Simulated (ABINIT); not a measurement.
## Ag3SI (R3): G0W0 on several meshes in ABINIT

How does the mesh move the gap of Ag3SI (R3)?

Main program and level: ABINIT 10.8.3; LDA and many-body steps on it, plane waves.

### Step 1. The starting structure

The structure is trigonal, space group R3 (No. 146). The conventional cell has a = 6.883 Å, b = 6.883 Å, c = 8.430 Å, α = 90.00°, β = 90.00°, γ = 120.00°. Nearest to Ag lie 2 S at 2.52 to 2.54 Å and 4 Ag at 3.01 to 3.11 Å and 2 I at 3.02 to 3.16 Å. S has 6 Ag at 2.52 to 2.54 Å nearest. Nearest to I lie 6 Ag at 3.02 to 3.16 Å. Farther neighbours and most contacts between anions are not listed.

The cell and positions come from the Crystallography Open Database and are kept as given unless a step says otherwise. Spin-orbit coupling is left out unless a step names it.

### Step 2. Empty states on the mesh, 2×2×2 mesh, 415 bands

This step: ABINIT 10.8.3; DFT, LDA, plane waves, norm-conserving pseudopotentials.

The sums over transitions need many empty states on a uniform mesh; this step solves for them.

The input, run.abi:

```
acell 3*1.0 Angstrom
rprim 
  3.441686693909 1.987058739195 2.810125418200
  -3.441686693909 1.987058739195 2.810125418200
  0.000000000000 -3.974117478390 2.810125418200
ntypat 3
znucl 47 16 53
natom 5
typat 1 1 1 2 3
xred 
  0.530000000000 0.889500000000 0.017500000000
  0.017500000000 0.530000000000 0.889500000000
  0.889500000000 0.017500000000 0.530000000000
  0.031900000000 0.031900000000 0.031900000000
  0.500000000000 0.500000000000 0.500000000000
pp_dirpath "pseudos"
pseudos "Ag.upf, S.upf, I.upf"
ecut 39
ngkpt 2 2 2
nshiftk 1
shiftk 0 0 0
kptopt 1
chksymbreak 0
iscf -2
irdden 1
istwfk *1
nband 415
nbdbuf 36
tolwfr 1e-09
nstep 60
prtvol 0
indata_prefix "in"
outdata_prefix "out"
tmpdata_prefix "tmp"
```

On the command line:

```sh
> OMP_NUM_THREADS=1 mpirun -n 4 abinit run.abi > log
```

Numbers of over 12 decimals in the logs are rounded to 6 here.

What it wrote:

```text
.Version 10.8.3 of ABINIT. v10.8.2 released Aug 2026.

 Symmetries : space group R3 (#146); Bravais hR (rhombohedral)
[... echo of the input left out ...]
== DATASET  1 ==================================================================
-   mpi_nproc: 4, omp_nthreads: 1 (-1 if OMP is not activated)

--- !DatasetInfo
iteration_state: {dtset: 1, }
dimensions: {natom: 5, nkpt: 4, mband: 415, nsppol: 1, nspinor: 1, nspden: 1, mpw: 9104, }
cutoff_energies: {ecut:  39.0, pawecutdg:  -1.0, }
[...]
4.38707    4.38707    4.41480    4.41480    4.41767    4.42827    4.42827    4.43930
   4.44844    4.44844    4.46923    4.47074    4.47076    4.47716    4.49088    4.49090
   4.49136    4.52149    4.52245    4.52470    4.54065    4.54269    4.54990
 prteigrs : prtvol=0 or 1, do not print more k-points.

== END DATASET(S) ==============================================================
================================================================================

 -outvars: echo values of variables after computation  --------
            nband         415
             nkpt           4
          spgroup         146
 [... the other variables as echoed above ...]

 Calculation completed.
```

Elapsed: 4 min, on 4 MPI ranks of Arm Neoverse V2, shared host; peak memory 0.66 GiB.

This step gave:

```
gap                                                           : 0.5200 eV
k of the valence top                                          : 0.5, 0.5, 0
k of the conduction bottom                                    : 0, 0, 0
least direct gap                                              : 0.9086 eV
k points computed                                             : 4
lowest point of the top converged band, above the valence top : 110.8257 eV
```

On this mesh the gap is 0.520 eV.

The density comes from a self-consistent run that is not shown.

### Step 3. Screening, 2×2×2 mesh, 175 bands, screening to 141.5 eV

The RPA dielectric matrix is built and inverted for each q.

This step: RPA screening on LDA, plane waves, norm-conserving pseudopotentials.

run.abi: that of step 2 with these lines changed.

```diff
@@ -23,10 +23,11 @@
 chksymbreak 0
-iscf -2
-irdden 1
 istwfk *1
-nband 415
-nbdbuf 36
-tolwfr 1e-09
-nstep 60
-prtvol 0
+occopt 1
+irdwfk 1
+optdriver 3
+nband 175
+ecuteps 5.2
+inclvkb 2
+awtr 1
+symchi 1
 indata_prefix "in"
```

What it wrote:

```text
.Version 10.8.3 of ABINIT. v10.8.2 released Aug 2026.

 Symmetries : space group R3 (#146); Bravais hR (rhombohedral)
[... echo of the input left out ...]
== DATASET  1 ==================================================================
-   mpi_nproc: 4, omp_nthreads: 1 (-1 if OMP is not activated)

--- !DatasetInfo
iteration_state: {dtset: 1, }
dimensions: {natom: 5, nkpt: 4, mband: 175, nsppol: 1, nspinor: 1, nspden: 1, mpw: 9104, }
cutoff_energies: {ecut:  39.0, pawecutdg:  -1.0, }
electrons: {nelect:   7.00000000E+01, charge:   0.00000000E+00, occopt:   1.00000000E+00, tsmear:   1.00000000E-02, }

 SCREENING: Calculation of the susceptibility and dielectric matrices

 Based on a program developped by R.W. Godby, V. Olevano, G. Onida, and L. Reining.
 Incorporated in ABINIT by V. Olevano, G.-M. Rignanese, and M. Torrent.
.Using double precision arithmetic ; gwpc =  8

[... cell and pseudopotentials left out ...]
--------------------------------------------------------------------------------

 ==== K-mesh for the wavefunctions ====
 Number of points in the irreducible wedge :     4
[... list of points left out ...]
 Together with  3 symmetry operations and time-reversal symmetry
 yields     8 points in the full Brillouin Zone.

 ==== Q-mesh for the screening function ====
 Number of points in the irreducible wedge :     4
[... list of points left out ...]
 Together with  3 symmetry operations and time-reversal symmetry
 yields     8 points in the full Brillouin Zone.

 setmesh: FFT mesh size selected  =    36x   36x   36
          total number of points  =        46656

 vcoul_init : cutoff-mode = AUXILIARY_FUNCTION
 q-points for optical limit:   1
     1)      0.000010    0.000020    0.000030

- screening: taking advantage of time-reversal symmetry
- Maximum band index for partially occupied states nbvw = 35
- Remaining bands to be divided among processors   nbcw = 140
- Number of bands treated by each node ~35

 Number of electrons calculated from density =   70.0000; Expected =   70.0000
 average of density, n =  0.089959
 r_s =    1.3845
 omega_plasma =   28.9319 [eV]

 calculating chi0 at frequencies [eV] :
  1    0.000000E+00    0.000000E+00
  2    0.000000E+00    2.893189E+01

--------------------------------------------------------------------------------
  q-point number  1        q = ( 0.000000, 0.000000, 0.000000) [r.l.u.]
--------------------------------------------------------------------------------
[... chi0 elements left out ...]
 For q-point:  0.000010 0.000020 0.000030
  dielectric constant =  27.3097
  dielectric constant without local fields =  29.5804

  Average fulfillment of the sum rule on Im[epsilon] for q-point    1 :     55.62  [%]
[... wings left out ...]
  q-point number  2        q = ( 0.500000, 0.000000, 0.000000) [r.l.u.]
--------------------------------------------------------------------------------
[... chi0 elements left out ...]
  Average fulfillment of the sum rule on Im[epsilon] for q-point    2 :     62.34  [%]

 [... 2 further q-points ...]
```

Elapsed: 63 s, on 4 MPI ranks; peak memory 1.4 GiB.

Numbers from this step:

| Property | Result |
| --- | --- |
| ε∞ with local fields, on this mesh, along the program's q direction | 27.31 |
| the same without local fields | 29.58 |
| plasma frequency | 28.93 eV |
| plane waves in the screening matrix | 461 |

Local fields lower ε∞ by 8 %. On a Γ-centred mesh this coarse the value itself is usually too large, while a short band sum pulls it down.

### Step 4. 2×2×2

The self-energy is evaluated for the states that the input lists, and the levels follow from it, in one-shot runs by the linearised quasiparticle equation.

This step: G0W0 on LDA, plane waves, norm-conserving pseudopotentials.

run.abi: that of step 3 with these lines changed.

```diff
@@ -26,8 +26,17 @@
 irdwfk 1
-optdriver 3
+optdriver 4
 nband 175
+gwcalctyp 0
+ecutsigx 39
+symsigma 1
+nkptgw 2
+kptgw 
+  0.5000000000 0.5000000000 0.0000000000
+  0.0000000000 0.0000000000 0.0000000000
+bdgw 
+  34 37
+  34 38
 ecuteps 5.2
-inclvkb 2
-awtr 1
-symchi 1
+irdscr 1
+ppmodel 1
 indata_prefix "in"
```

What it wrote:

```text
.Version 10.8.3 of ABINIT. v10.8.2 released Aug 2026.

 Symmetries : space group R3 (#146); Bravais hR (rhombohedral)
[... echo of the input left out ...]
== DATASET  1 ==================================================================
-   mpi_nproc: 4, omp_nthreads: 1 (-1 if OMP is not activated)

--- !DatasetInfo
iteration_state: {dtset: 1, }
dimensions: {natom: 5, nkpt: 4, mband: 175, nsppol: 1, nspinor: 1, nspden: 1, mpw: 9104, }
cutoff_energies: {ecut:  39.0, pawecutdg:  -1.0, }
electrons: {nelect:   7.00000000E+01, charge:   0.00000000E+00, occopt:   1.00000000E+00, tsmear:   1.00000000E-02, }

 SIGMA: Calculation of the GW corrections

 Based on a program developped by R.W. Godby, V. Olevano, G. Onida, and L. Reining.
 Incorporated in ABINIT by V. Olevano, G.-M. Rignanese, and M. Torrent.
.Using double precision arithmetic ; gwpc =  8

[... cell and pseudopotentials left out ...]
--------------------------------------------------------------------------------

 ==== K-mesh for the wavefunctions ====
 Number of points in the irreducible wedge :     4
[... list of points left out ...]
 Together with  3 symmetry operations and time-reversal symmetry
 yields     8 points in the full Brillouin Zone.

 ==== Q-mesh for screening function ====
 Number of points in the irreducible wedge :     4
[... list of points left out ...]
 Together with  3 symmetry operations and time-reversal symmetry
 yields     8 points in the full Brillouin Zone.

 vcoul_init : cutoff-mode = AUXILIARY_FUNCTION
 q-points for optical limit:   1
     1)      0.000010    0.000020    0.000030
 setmesh: FFT mesh size selected  =    54x   54x   54
          total number of points  =       157464

 Number of electrons calculated from density =   70.0000; Expected =   70.0000
 average of density, n =  0.089959
 r_s =    1.3845
 omega_plasma =   28.9319 [eV]

 === KS Band Gaps ===
  >>>> For spin  1
   Minimum direct gap =   0.9086 [eV], located at k-point      :   0.0000  0.0000  0.0000
   Fundamental gap    =   0.5201 [eV], Top of valence bands at :   0.5000  0.5000  0.0000
                                       Bottom of conduction at :   0.0000  0.0000  0.0000
 SIGMA fundamental parameters:
 PLASMON POLE MODEL  1
 number of plane-waves for SigmaX                 9045
 number of plane-waves for SigmaC and W            461
 number of plane-waves for wavefunctions          9045
 number of bands                                   175
 number of independent spin polarizations            1
 number of spinorial components                      1
 number of k-points in IBZ                           4
 number of q-points in IBZ                           4
 number of symmetry operations                       3
 number of k-points in BZ                            8
 number of q-points in BZ                            8
 number of frequencies for dSigma/dE                 9
 frequency step for dSigma/dE [eV]                0.25
 number of omega for Sigma on real axis              0
 max omega for Sigma on real axis  [eV]           0.00
 zcut for avoiding poles [eV]                     0.10

 EPSILON^-1 parameters (SCR file):
 dimension of the eps^-1 matrix on file            461
 dimension of the eps^-1 matrix used               461
 number of plane-waves for wavefunctions          9045
 number of bands                                   175
 number of q-points in IBZ                           4
 number of frequencies                               2
 number of real frequencies                          1
 number of imag frequencies                          1

 matrix elements of self-energy operator (all in [eV])

 Perturbative Calculation

--- !SelfEnergy_ee
iteration_state: {dtset: 1, }
kpoint     : [   0.500,    0.500,    0.000, ]
spin       : 1
KS_gap     :    1.735
QP_gap     :    2.460
Delta_QP_KS:    0.725
data: !SigmaeeData |
     Band     E0 <VxcDFT>   SigX SigC(E0)      Z dSigC/dE  Sig(E)    E-E0       E
       34   5.124 -17.014 -20.202   3.054   0.787  -0.271 -17.120  -0.105   5.019
       35   5.429 -16.609 -19.545   2.820   0.789  -0.267 -16.701  -0.091   5.338
       36   7.164 -13.054  -8.591  -3.677   0.806  -0.241 -12.420   0.634   7.798
       37   7.589 -10.989  -6.745  -3.642   0.815  -0.227 -10.498   0.491   8.079

--- !SelfEnergy_ee
iteration_state: {dtset: 1, }
kpoint     : [   0.000,    0.000,    0.000, ]
spin       : 1
KS_gap     :    0.909
QP_gap     :    1.607
Delta_QP_KS:    0.698
data: !SigmaeeData |
     Band     E0 <VxcDFT>   SigX SigC(E0)      Z dSigC/dE  Sig(E)    E-E0       E
       34   5.041 -17.073 -20.501   3.244   0.785  -0.275 -17.217  -0.144   4.897
       35   5.041 -17.073 -20.501   3.244   0.785  -0.275 -17.217  -0.144   4.897
       36   5.950 -14.812 -11.280  -2.836   0.796  -0.256 -14.258   0.554   6.504
       37   7.617 -12.824  -8.326  -3.688   0.811  -0.233 -12.167   0.657   8.273
       38   7.617 -12.824  -8.326  -3.688   0.811  -0.233 -12.167   0.657   8.273

== END DATASET(S) ==============================================================
================================================================================

 -outvars: echo values of variables after computation  --------
           etotal      0.0000000000E+00
            nband         175
             nkpt           4
          spgroup         146
 [... the other variables as echoed above ...]

 Calculation completed.
```

Wall time 24 s (4 MPI ranks); peak memory 1.2 GiB.

This step gave:

- G0W0 gap on the points computed: 1.166 eV
- starting gap on the mesh: 0.5200 eV
- k of the valence top: 0.5, 0.5, 0
- k of the conduction bottom: 0, 0, 0
- Z at the valence top: 0.789
- Z at the conduction bottom: 0.796
- least direct G0W0 gap on the computed points: 1.607 eV

The gap on the mesh goes from 0.52 eV to 1.17 eV, a correction of +0.65 eV.

### Step 5. Empty states on the mesh, 4×4×4 mesh, 191 bands

This step: DFT, LDA, plane waves, norm-conserving pseudopotentials.

run.abi: that of step 4 with these lines changed.

```diff
@@ -18,3 +18,3 @@
 ecut 39
-ngkpt 2 2 2
+ngkpt 4 4 4
 nshiftk 1
@@ -23,20 +23,10 @@
 chksymbreak 0
+iscf -2
+irdden 1
 istwfk *1
-occopt 1
-irdwfk 1
-optdriver 4
-nband 175
-gwcalctyp 0
-ecutsigx 39
-symsigma 1
-nkptgw 2
-kptgw 
-  0.5000000000 0.5000000000 0.0000000000
-  0.0000000000 0.0000000000 0.0000000000
-bdgw 
-  34 37
-  34 38
-ecuteps 5.2
-irdscr 1
-ppmodel 1
+nband 191
+nbdbuf 16
+tolwfr 1e-09
+nstep 60
+prtvol 0
 indata_prefix "in"
```

What it wrote:

```text
.Version 10.8.3 of ABINIT. v10.8.2 released Aug 2026.

 Symmetries : space group R3 (#146); Bravais hR (rhombohedral)
[... echo of the input left out ...]
== DATASET  1 ==================================================================
-   mpi_nproc: 4, omp_nthreads: 1 (-1 if OMP is not activated)

--- !DatasetInfo
iteration_state: {dtset: 1, }
dimensions: {natom: 5, nkpt: 14, mband: 191, nsppol: 1, nspinor: 1, nspden: 1, mpw: 9104, }
cutoff_energies: {ecut:  39.0, pawecutdg:  -1.0, }
[...]
2.31857    2.32019    2.32019    2.33988    2.33988    2.35451    2.37802    2.40094
   2.40686    2.40686    2.41602    2.41602    2.43812    2.43812    2.45493    2.46720
   2.46721    2.46819    2.47461    2.47467    2.50283    2.50359    2.50883
 prteigrs : prtvol=0 or 1, do not print more k-points.

== END DATASET(S) ==============================================================
================================================================================

 -outvars: echo values of variables after computation  --------
            nband         191
             nkpt          14
          spgroup         146
 [... the other variables as echoed above ...]

 Calculation completed.
```

Run time: 4.1 min. Hardware: 4 MPI ranks; peak memory 0.76 GiB.

Numbers from this step:

```
gap                                                           : 0.5200 eV
k of the valence top                                          : 0.5, 0.5, 0
k of the conduction bottom                                    : 0, 0, 0
least direct gap                                              : 0.9086 eV
k points computed                                             : 14
lowest point of the top converged band, above the valence top : 58.7869 eV
```

On this mesh the gap is 0.520 eV.

### Step 6. Screening, 4×4×4 mesh, 175 bands, screening to 141.5 eV

This step: RPA screening on LDA, plane waves, norm-conserving pseudopotentials.

run.abi: that of step 5 with these lines changed.

```diff
@@ -23,10 +23,11 @@
 chksymbreak 0
-iscf -2
-irdden 1
 istwfk *1
-nband 191
-nbdbuf 16
-tolwfr 1e-09
-nstep 60
-prtvol 0
+occopt 1
+irdwfk 1
+optdriver 3
+nband 175
+ecuteps 5.2
+inclvkb 2
+awtr 1
+symchi 1
 indata_prefix "in"
```

What it wrote:

```text
.Version 10.8.3 of ABINIT. v10.8.2 released Aug 2026.

 Symmetries : space group R3 (#146); Bravais hR (rhombohedral)
[... echo of the input left out ...]
== DATASET  1 ==================================================================
-   mpi_nproc: 4, omp_nthreads: 1 (-1 if OMP is not activated)

--- !DatasetInfo
iteration_state: {dtset: 1, }
dimensions: {natom: 5, nkpt: 14, mband: 175, nsppol: 1, nspinor: 1, nspden: 1, mpw: 9104, }
cutoff_energies: {ecut:  39.0, pawecutdg:  -1.0, }
electrons: {nelect:   7.00000000E+01, charge:   0.00000000E+00, occopt:   1.00000000E+00, tsmear:   1.00000000E-02, }

 SCREENING: Calculation of the susceptibility and dielectric matrices

 Based on a program developped by R.W. Godby, V. Olevano, G. Onida, and L. Reining.
 Incorporated in ABINIT by V. Olevano, G.-M. Rignanese, and M. Torrent.
.Using double precision arithmetic ; gwpc =  8

[... cell and pseudopotentials left out ...]
--------------------------------------------------------------------------------

 ==== K-mesh for the wavefunctions ====
 Number of points in the irreducible wedge :    14
[... list of points left out ...]
 Together with  3 symmetry operations and time-reversal symmetry
 yields    64 points in the full Brillouin Zone.

 ==== Q-mesh for the screening function ====
 Number of points in the irreducible wedge :    14
[... list of points left out ...]
 Together with  3 symmetry operations and time-reversal symmetry
 yields    64 points in the full Brillouin Zone.

 setmesh: FFT mesh size selected  =    36x   36x   36
          total number of points  =        46656

 vcoul_init : cutoff-mode = AUXILIARY_FUNCTION
 q-points for optical limit:   1
     1)      0.000010    0.000020    0.000030

- screening: taking advantage of time-reversal symmetry
- Maximum band index for partially occupied states nbvw = 35
- Remaining bands to be divided among processors   nbcw = 140
- Number of bands treated by each node ~35

 Number of electrons calculated from density =   70.0000; Expected =   70.0000
 average of density, n =  0.089959
 r_s =    1.3845
 omega_plasma =   28.9319 [eV]

 calculating chi0 at frequencies [eV] :
  1    0.000000E+00    0.000000E+00
  2    0.000000E+00    2.893189E+01

--------------------------------------------------------------------------------
  q-point number  1        q = ( 0.000000, 0.000000, 0.000000) [r.l.u.]
--------------------------------------------------------------------------------
[... chi0 elements left out ...]
 For q-point:  0.000010 0.000020 0.000030
  dielectric constant =  10.5677
  dielectric constant without local fields =  11.5390

  Average fulfillment of the sum rule on Im[epsilon] for q-point    1 :     55.65  [%]
[... wings left out ...]
  q-point number  2        q = ( 0.250000, 0.000000, 0.000000) [r.l.u.]
--------------------------------------------------------------------------------
[... chi0 elements left out ...]
  Average fulfillment of the sum rule on Im[epsilon] for q-point    2 :     67.41  [%]

 [... 12 further q-points ...]
```

Run time: 15 min. Hardware: 4 MPI ranks; peak memory 3.8 GiB.

This step gave:

| Quantity | Value |
| --- | --- |
| ε∞ with local fields, on this mesh, along the program's q direction | 10.57 |
| the same without local fields | 11.54 |
| plasma frequency | 28.93 eV |
| plane waves in the screening matrix | 461 |

(Continued in part 2 of 2.)

[Paths, hosts, dates, memory and timing lines, banners, echoed tables and standing remarks are left out of the program output.]

[Logs are printed without paths, hosts, clocks, repeated set-up lines and the standing remarks that a program may print on its own settings, such as how far it seeks lower states.]

[Runs of the session that timed out or met a known fault of the program may be left out.]

[Hosts, paths, dates, database ids (printed as entryN), source tags and the programs' standing remarks are cut or masked in the printed files.]

[G0W0 gaps are taken among the corrected bands and points alone; a level outside them can change the order at an edge.]

[Where the unnamed code stands beside ABINIT at settings called matched, ABINIT's density can come from a denser mesh and the files from another edition; pairs whose starting gaps differed by over 0.03 eV were left out, so agreement reads better than it is.]
